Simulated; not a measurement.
Records of electronic-structure calculations.

```cif
data_srte
_symmetry_space_group_name_H-M 'Pm-3m'
_symmetry_Int_Tables_number 221
_cell_length_a 3.9650
_cell_length_b 3.9650
_cell_length_c 3.9650
_cell_angle_alpha 90.000
_cell_angle_beta 90.000
_cell_angle_gamma 90.000
_cell_volume 62.34
loop_
_atom_site_label
_atom_site_type_symbol
_atom_site_symmetry_multiplicity
_atom_site_Wyckoff_symbol
_atom_site_fract_x
_atom_site_fract_y
_atom_site_fract_z
_atom_site_occupancy
Sr1 Sr 1 a 0.00000 0.00000 0.00000 1
Te1 Te 1 b 0.50000 0.50000 0.50000 1
_calc_subject 'SrTe (Pm-3m): phonons and vibrational spectra'
_calc_method 'DFT LDA, scalar-relativistic, plane waves, PAW'
_calc_program 'unnamed code'
_calc_settings_of_one_run 'cutoff 420 eV, 12×12×12 k-mesh, 4×4×4 q-mesh, Gaussian occupations, smearing width 0.01 eV'
_calc_cost '6 runs, 12 min in all on 4 threads of Arm Neoverse V1, shared host (the runs of this entry)'
_calc_notes 'In doubt: the program warns that the response may not be converged on this k-mesh (in some of the runs), which bears on dielectric and field responses. The program’s warnings: eigensolver not converged and vibrations at or below zero. In this run the field response is not settled by the k meshes in reach, so its dielectric tensor, Born charges and longitudinal modes are rough. Spin-orbit coupling is left out, which can matter for the heavy elements here. A phonon run warned that its eigensolver left some bands unconverged in a pass. These are harmonic frequencies at zero temperature: anharmonic shifts, linewidths and thermal expansion are left out.'
_calc_space_group_after_relaxation_within_0p01_a 'Pm-3m'
_calc_volume_per_atom '31.2 Å³'
_calc_gap_on_the_k_mesh '0.200 eV'
_calc_highest_optical_mode_at_the_zone_centre_no_lo_to_term '84.0 cm⁻¹'
_calc_lowest_optical_zone_centre_mode '84.0 cm⁻¹'
_calc_lowest_mode_on_the_q_mesh_acoustic_modes_at_gamma_apart '-58.5 cm⁻¹'
_calc_highest_frequency_on_the_path_or_at_a_solved_wavevector '153 cm⁻¹'
_calc_imaginary_modes_on_the_4x4x4_q_mesh 'yes'
```

[Logs are printed without paths, hosts, clocks, repeated set-up lines and the standing remarks that a program may print on its own settings, such as how far it seeks lower states.]

[Hosts, paths, dates, database ids (printed as entryN), source tags and the programs' standing remarks are cut or masked in the printed files.]
